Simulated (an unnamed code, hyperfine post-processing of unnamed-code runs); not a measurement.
# From spin density to shift: 23Na in Na5Gd4Si4O16F

A spin-polarised calculation (DFT, PBEsol+U, plane-wave PAW, default files (PAW set soft_2), collinear spin, scalar-relativistic; the unnamed code) with all Gd moments parallel (S = 3.5 each) puts a spin density ρ↑ − ρ↓ of 0.002135 e/Å³, counted along the moments, at one Na nucleus (8 Gd through links of 87 to 95° (20) and 101° (4)). Take g = 2, spin-only moments and Θ = 0 K (a pure Curie law); γ/2π of 23Na is 11.2688 MHz/T.

**Task.** Find the contact field, the hyperfine constant and the contact shift at 298 K and 270 K, supposing that the crystal is a paramagnet with these local moments at both.

1. A spin density ρ_s carries a moment density μB ρ_s, and the contact field is B_c = (2μ₀/3) μB ρ_s. For 1 e/Å³ that is 7.769 T, so B_c = 0.01659 T.

2. With H = A S·I summed over the ions, A = γB_c/(2πS) = 11.2688 × 0.01659 / 3.5 = 0.0534 MHz.

3. In a field B0 the paramagnet reaches only a fraction of saturation, M/M_sat = g μB (S + 1) B0 / [3 k_B (T − Θ)]. At 298 K this is 6.7622e-03 per tesla, or 7.91 % at 11.7 T.

4. The shift is that fraction of B_c over B0, so B0 drops out: δ = 0.01659 × 6.7622e-03 × 10⁶ = 112 ppm at 298 K.

5. At 270 K it scales by (298 − Θ)/(270 − Θ) = 1.104, to 124 ppm.

6. The sign says that the spin at the nucleus is parallel to the Gd moments, as where half-filled orbitals delocalise onto the site. Over this level and the 2 others of the session's ladder with the same moment and an open gap (any hybrids aside), the field runs from 0.0108 to 0.0205 T. Orbital and pseudocontact parts are not included.

Run time: 1.7 min on 4 threads of Intel Xeon 6975P-C (Granite Rapids), shared host (unnamed code, SCF and fields at the nuclei, PBEsol+U, spin-polarised, Na5Gd4Si4O16F, 30 atoms, k-mesh 5×5×5, cutoff 420 eV).

[Hosts, paths, dates, database ids (printed as entryN), source tags and the programs' standing remarks are cut or masked in the printed files.]
